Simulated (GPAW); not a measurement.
# Magnetic state of NiI2 from several starts, part 2 of 2

Wanted: the moments of NiI2 and the energy of each order that was tried.

GPAW 26.7.0; PBE with U = 6 eV on Ni d; plane waves with GPAW's PAW setups, scalar-relativistic.

So far. Step 2 (Order 1, typed as ferro +): After 18 cycles the largest moment stands at 1.66 μB.

The database entry behind the starting cell differs from later determinations by our own check (c about 0.7 % short), so it need not match the best structure at ambient conditions.

### Step 3. Run 2 (antiferro q=(0,0,1/2) +-)

An opposed order shows whether the pairs that it reverses prefer unlike signs.

This order needs a doubled cell of 6 atoms. Its mesh is chosen so that both cells sample the same points.

Contents of order2.py:

```python
import json
import numpy as np
from ase import Atoms
from ase.parallel import paropen, parprint
from gpaw import GPAW

atoms = Atoms(['Ni', 'Ni', 'I', 'I', 'I', 'I'],
    cell=[[1.9515, 1.12669905, 6.55666667],
         [-1.9515, 1.12669905, 6.55666667],
         [0.0, -4.5067962, 13.11333333]],
    scaled_positions=[[0.0, 0.0, 0.0],
         [0.0, 0.0, 0.5],
         [0.25, 0.25, 0.125],
         [0.25, 0.25, 0.625],
         [0.75, 0.75, 0.375],
         [0.75, 0.75, 0.875]],
    pbc=True,
    magmoms=[2.0, -2.0, 0.0, 0.0, 0.0, 0.0])
atoms.calc = GPAW(mode={'name': 'pw', 'ecut': 550},
    xc='PBE',
    kpts={'size': (8, 8, 4), 'gamma': True},
    occupations={'name': 'fermi-dirac', 'width': 0.05},
    convergence={'density': 1e-05, 'energy': 1e-05},
    maxiter=200,
    setups={'Ni': ':d,6.0'},
    symmetry={'tolerance': 1e-4},
    txt='order2.txt')
e = atoms.get_potential_energy(force_consistent=True)
res = {'free_energy': e, 'energy_sigma0': atoms.get_potential_energy(), 'fermi_energy': atoms.calc.get_fermi_level()}
res['moments'] = atoms.get_magnetic_moments().tolist()
res['total'] = atoms.get_magnetic_moment()
parprint('site moments (muB):', np.round(res['moments'], 3))
parprint(f"total moment: {res['total']:.3f} muB")
parprint(f'free energy: {e:.6f} eV')
atoms.calc.write('order2.gpw')
with paropen('results.json', 'w') as f:
    json.dump(res, f)
```

Run with:

```
$ OMP_NUM_THREADS=1 mpirun -n 4 gpaw python order2.py > order2.log
```

Output:

```text
UserWarning: The angles between your unit-cell vectors are 32.7, 32.7 and 32.7 degrees.  Results may be wrong!  Please Niggli-reduce your unit-cell so that the angles are closer to 90 degrees:

  from ase.build import niggli_reduce
  niggli_reduce(atoms)

UserWarning: The angles between your unit-cell vectors are 32.7, 32.7 and 32.7 degrees.  Results may be wrong!  Please Niggli-reduce your unit-cell so that the angles are closer to 90 degrees:

  from ase.build import niggli_reduce
  niggli_reduce(atoms)

UserWarning: The angles between your unit-cell vectors are 32.7, 32.7 and 32.7 degrees.  Results may be wrong!  Please Niggli-reduce your unit-cell so that the angles are closer to 90 degrees:

  from ase.build import niggli_reduce
  niggli_reduce(atoms)

UserWarning: The angles between your unit-cell vectors are 32.7, 32.7 and 32.7 degrees.  Results may be wrong!  Please Niggli-reduce your unit-cell so that the angles are closer to 90 degrees:

  from ase.build import niggli_reduce
  niggli_reduce(atoms)

site moments (muB): [ 1.664 -1.664  0.03  -0.03  -0.03   0.03 ]
total moment: 0.000 muB
free energy: -18.069375 eV

--- order2.txt ---
Input parameters:
  mode=PW(ecut=550),
  convergence={'density': 1e-05, 'energy': 1e-05},
  kpts=MonkhorstPack(size=(8, 8, 4), gamma=True),
  maxiter=200,
  occupations=Occupations(name='fermi-dirac', width=0.05),
  setups={'Ni': ':d,6.0'},
  symmetry=Symmetry(tolerance=0.0001),
  xc=XC(name='PBE')

Diagonalizing LCAO Hamiltonian
Converting LCAO to pw mode

       I

         I

       I

       Ni
         I

         Ni

Atoms  # Å, Bohr magnetons
|   | symbol |         x |         y |         z |    initial magnetic moments |
|---|--------|-----------|-----------|-----------|-----------------------------|
| 0 |     Ni |  0.000000 |  0.000000 |  0.000000 | ( 0.0000,  0.0000,  2.0000) |
| 1 |     Ni |  0.000000 | -2.253398 |  6.556667 | ( 0.0000,  0.0000, -2.0000) |
| 2 |      I |  0.000000 |  0.000000 |  4.917500 | ( 0.0000,  0.0000,  0.0000) |
| 3 |      I |  0.000000 | -2.253398 | 11.474167 | ( 0.0000,  0.0000,  0.0000) |
| 4 |      I | -0.000000 |  0.000000 | 14.752500 | ( 0.0000,  0.0000,  0.0000) |
| 5 |      I | -0.000000 | -2.253398 | 21.309167 | ( 0.0000,  0.0000,  0.0000) |

Unit cell  # Å
| periodic |         x |         y |         z |   lengths |    angles |
|----------|-----------|-----------|-----------|-----------|-----------|
|      yes |  1.951500 |  1.126699 |  6.556667 |  6.933086 | 32.696680 |
|      yes | -1.951500 |  1.126699 |  6.556667 |  6.933086 | 32.696680 |
|      yes |  0.000000 | -4.506796 | 13.113333 | 13.866172 | 32.696680 |

Number of symmetries: 4

BZ-sampling:
  Number of BZ points: 256
  Number of IBZ points: 78

  Monkhorst-Pack size: [8, 8, 4]
  Monkhorst-Pack shift: [0.0625, 0.0625, 0.125]

Plane wave coefficients: 5098
Cutoff: 550.0 eV

Spin-components: 2 (collinear spins)
Bands:           40
Projectors:      32
Spin-degeneracy: 1
Datatype:        complex128

Parallelization:
  kpt:    4
  domain: 1
  band:   1

Density:
  Valence electrons: 60.0
  Components: 2
  Grid points: [40 40 75]
  Charge: 0.0  # |e|

Potential:
  Grid points: [40 40 75]

[... setups left out ...]
Reference energy: -856899.179560  # eV

eigensolver:
  PPCG
  Converge bands: occupied
  niter=2

density mixing:
  MSR1-Mixer
  Pratt-step length: 0.05
  Maximum mixing coefficient: 0.75
  Old densities: 10
  SVD Regularization: 0.005
  Good broyden scale: 1.0
  Trust region scale: 1.0
  Backstep threshold: 4.0
  History deletion threshold: 6.0
  Fourier metric: weight=20.0, sigma=0.015

occupation numbers:
  Fermi-Dirac:
    width: 0.0500  # eV

poisson solver:
  ecut: 4400.0  # eV

xc functional:
  name: PBE with 2 nearest neighbor stencil

convergence criteria:
- Maximum integral of absolute [dens]ity change: 1e-05 electrons / valence electron
- Maximum [total energy] change in last 3 cyles: 1e-05 eV / valence electron
- Maximum integral of absolute [eigenst]ate change: 4e-08 eV^2 / valence electron
maximum number of iterations: 200

SCF iterations
|iter     |      energy | eigst |  dens |  magmom |
|---------|-------------|-------|-------|---------|
|iter:   1|  -17.839944 | +0.14 |       |  +0.0000|
|iter:   2|  -14.752529 | -1.35 | -0.81 |  +0.0000|
|iter:   3|  -14.648120 | -1.33 | -0.96 |  +0.0000|
|iter:   4|  -15.351200 | -1.73 | -1.38 |  +0.0000|
|iter:   5|  -17.281390 | -1.32 | -1.49 |  +0.0000|
|iter:   6|  -18.032217 | -1.47 | -1.89 |  -0.0000|
|iter:   7|  -18.051313 | -3.01 | -1.85 |  +0.0000|
|iter:   8|  -18.068824 | -2.86 | -2.05 |  +0.0000|
|iter:   9|  -18.068533 | -3.33 | -2.33 |  +0.0000|
|iter:  10|  -18.069134 | -3.67 | -2.73 |  +0.0000|
|iter:  11|  -18.069118 | -5.04 | -2.96 |  +0.0000|
|iter:  12|  -18.069209c| -5.21 | -3.04 |  -0.0000|
|iter:  13|  -18.069234c| -5.21 | -3.28 |  -0.0000|
|iter:  14|  -18.069260c| -6.46 | -4.15 |  -0.0000|
|iter:  15|  -18.069303c| -6.01 | -4.35 |  +0.0000|
|iter:  16|  -18.069327c| -6.34 | -4.32 |  +0.0000|
|iter:  17|  -18.069338c| -6.73 | -4.48 |  +0.0000|
|iter:  18|  -18.069351c| -6.62 | -4.82 |  -0.0000|
|iter:  19|  -18.069363c| -6.68 | -4.78 |  -0.0000|
|iter:  20|  -18.069372c| -6.36 | -4.77 |  -0.0000|
|iter:  21|  -18.069375c| -6.37 | -4.77 |  -0.0000|
|iter:  22|  -18.069375c| -7.64c| -5.09c|  +0.0000|

Converged in 22 steps
Energy contributions relative to reference atoms: (reference = -856899.179560)

Energy contributions:
  Kinetic:          70.764490
  Coulomb:         -59.403978
  Zero:              0.017232
  External:          0.000000
  Xc:              -29.447119
  Entropy:          -0.000000
  Spinorbit:         0.000000
  ----------------------------
  Free energy:     -18.069375
  Extrapolated:    -18.069375

dipole moment: (-0.000000, -0.000035, -79.260243)  # |e|*Ang

Total magnetic moment: (0.000000, 0.000000, 0.000000)

Local magnetic moments
|        x |        y |         z |
|----------|----------|-----------|
| 0.000000 | 0.000000 |  1.663986 |  # Ni   0
| 0.000000 | 0.000000 | -1.663982 |  # Ni   1
| 0.000000 | 0.000000 |  0.030433 |  # I    2
| 0.000000 | 0.000000 | -0.030434 |  # I    3
| 0.000000 | 0.000000 | -0.030434 |  # I    4
| 0.000000 | 0.000000 |  0.030433 |  # I    5

Fermi level: 5.404
Eigenvalues  # (at kpt = [0.000, 0.000, 0.000])
| band index |      eig [eV] | occ [0-1] |      eig [eV] | occ [0-1] |
|------------|---------------|-----------|---------------|-----------|
|          0 |       -60.661 |     1.000 |       -60.661 |     1.000 |
|        ... |               |           |               |           |
|         22 |         2.466 |     1.000 |         2.466 |     1.000 |
|         23 |         2.919 |     1.000 |         2.919 |     1.000 |
|         24 |         3.079 |     1.000 |         3.079 |     1.000 |
|         25 |         3.939 |     1.000 |         3.939 |     1.000 |
|         26 |         4.104 |     1.000 |         4.104 |     1.000 |
|         27 |         4.172 |     1.000 |         4.172 |     1.000 |
|         28 |         4.327 |     1.000 |         4.327 |     1.000 |
|         29 |         4.328 |     1.000 |         4.328 |     1.000 |
|         30 |         6.712 |     0.000 |         6.712 |     0.000 |
|         31 |         6.725 |     0.000 |         6.725 |     0.000 |
|         32 |         7.906 |     0.000 |         7.906 |     0.000 |
|         33 |         8.255 |     0.000 |         8.255 |     0.000 |
|         34 |         9.285 |     0.000 |         9.285 |     0.000 |
|         35 |         9.486 |     0.000 |         9.486 |     0.000 |
|         36 |        11.077 |     0.000 |        11.077 |     0.000 |
|         37 |        11.077 |     0.000 |        11.077 |     0.000 |
|        ... |               |           |               |           |
|         39 |        12.473 |     0.000 |        12.473 |     0.000 |

Gap: 1.973 eV
Transition (v -> c):
  (s=1, k=76, n=29, [0.50, 0.50, 0.25]) -> (s=1, k=62, n=30, [0.50, 0.00, 0.50])
Direct/indirect transitions are different
Direct gap: 2.110 eV
Transition at: (s=1, k=77, n=29, [0.50, 0.50, 0.50])
```

Spin moment in the augmentation sphere by atom:

| atom | spin moment in the augmentation sphere (μB) |
| --- | --- |
| Ni1 | 1.66 |
| Ni2 | -1.66 |
| I3 | 0.03 |
| I4 | -0.03 |
| I5 | -0.03 |
| I6 | 0.03 |

This step gave:

```
magnetization : 0 μB
final state   : antiferromagnetic
```

It lies 0.905 meV a seeded atom over the first start, and its largest moment is 1.66 μB against 1.66 μB.

### Step 4. Run 3 (no spin polarisation)

This run holds no moments, which gives a state to set the others against.

Contents of nospin.py:

```python
import json
import numpy as np
from ase import Atoms
from ase.parallel import paropen, parprint
from gpaw import GPAW

atoms = Atoms(['Ni', 'I', 'I'],
    cell=[[1.9515, 1.12669905, 6.55666667],
         [-1.9515, 1.12669905, 6.55666667],
         [0.0, -2.2533981, 6.55666667]],
    scaled_positions=[[0.0, 0.0, 0.0],
         [0.25, 0.25, 0.25],
         [0.75, 0.75, 0.75]],
    pbc=True)
atoms.calc = GPAW(mode={'name': 'pw', 'ecut': 550},
    xc='PBE',
    kpts={'size': (8, 8, 8), 'gamma': True},
    occupations={'name': 'fermi-dirac', 'width': 0.05},
    convergence={'density': 1e-05, 'energy': 1e-05},
    maxiter=200,
    setups={'Ni': ':d,6.0'},
    symmetry={'tolerance': 1e-4},
    txt='nospin.txt')
e = atoms.get_potential_energy(force_consistent=True)
res = {'free_energy': e, 'energy_sigma0': atoms.get_potential_energy(), 'fermi_energy': atoms.calc.get_fermi_level()}
parprint(f'free energy: {e:.6f} eV')
atoms.calc.write('nospin.gpw')
with paropen('results.json', 'w') as f:
    json.dump(res, f)
```

Run with:

```
$ OMP_NUM_THREADS=1 mpirun -n 4 gpaw python nospin.py > nospin.log
```

Output:

```text
UserWarning: The angles between your unit-cell vectors are 32.7, 32.7 and 32.7 degrees.  Results may be wrong!  Please Niggli-reduce your unit-cell so that the angles are closer to 90 degrees:

  from ase.build import niggli_reduce
  niggli_reduce(atoms)

[...]
|          0 |       -56.763 |     2.000 |
|        ... |               |           |
|          6 |         1.885 |     2.000 |
|          7 |         1.885 |     2.000 |
|          8 |         2.292 |     2.000 |
|          9 |         2.500 |     2.000 |
[...]
|         16 |         8.407 |     0.000 |
|         17 |         9.341 |     0.000 |
|         18 |        11.364 |     0.000 |
|         19 |        11.364 |     0.000 |

No gap
No difference between direct/indirect transitions

[key lines of the parts left out:]
Free energy:      -6.988651
Converged in 14 steps
dipole moment: (-0.000000, -0.000000, -38.421047)  # |e|*Ang
Fermi level: 4.890
```

Read from the output:

```
final state : non-magnetic (no spin polarisation)
```

It lies 2047 meV a seeded atom over the first start.

### Step 5. The states side by side

These are free energies at a smearing of 0.05 eV, so its entropy term is in the differences. They are divided by the number of seeded atoms, so that cells of unlike size compare. Wavevectors q in the names are fractions of the reciprocal vectors of the first run's cell.

Orders:

| start | final state | typed order kept | energy over the lowest (meV a seeded atom) | largest site moment (μB) | net moment (μB a primitive cell) | mesh matched |
| --- | --- | --- | --- | --- | --- | --- |
| ferro + | ferromagnetic | yes | 0 | 1.663 | 2 | yes |
| antiferro q=(0,0,1/2) +- | antiferromagnetic | yes | 0.9053 | 1.664 | 0 | yes |
| no spin polarisation | non-magnetic | - | 2047 | 0 | 0 | yes |

### Step 6. Outcome

| Item | Value |
| --- | --- |
| lowest state found | ferromagnetic (typed ferro +) |
| largest site moment | 1.66 μB |
| next state | antiferromagnetic, 0.905 meV a seeded atom higher |
| run without spin seeds, over the lowest | 2047 meV a seeded atom |

In words: The lowest state found is ferromagnetic, reached from the start ferro +, with moments up to 1.66 μB. The two lowest states lie so close that the mesh, the functional or spin–orbit coupling could swap them. Under a U a spinless open shell is left with part-filled orbitals, which the U penalises, so its energy is no clean measure of what the moments gain. Only 3 starts are shown; other collinear patterns, canted and longer-period orders are not.

[Logs and program files are shortened in this print: banners, set-up blocks, solver, clock and traceback lines can be left out without a mark of their own.]

[Logs are printed without paths, hosts, clocks, repeated set-up lines and the standing remarks that a program may print on its own settings, such as how far it seeks lower states.]

[Hosts, paths, dates, database ids (printed as entryN), source tags and the programs' standing remarks are cut or masked in the printed files.]

[Where a cell is said to come from a database of computed structures, the database is the Materials Project.]
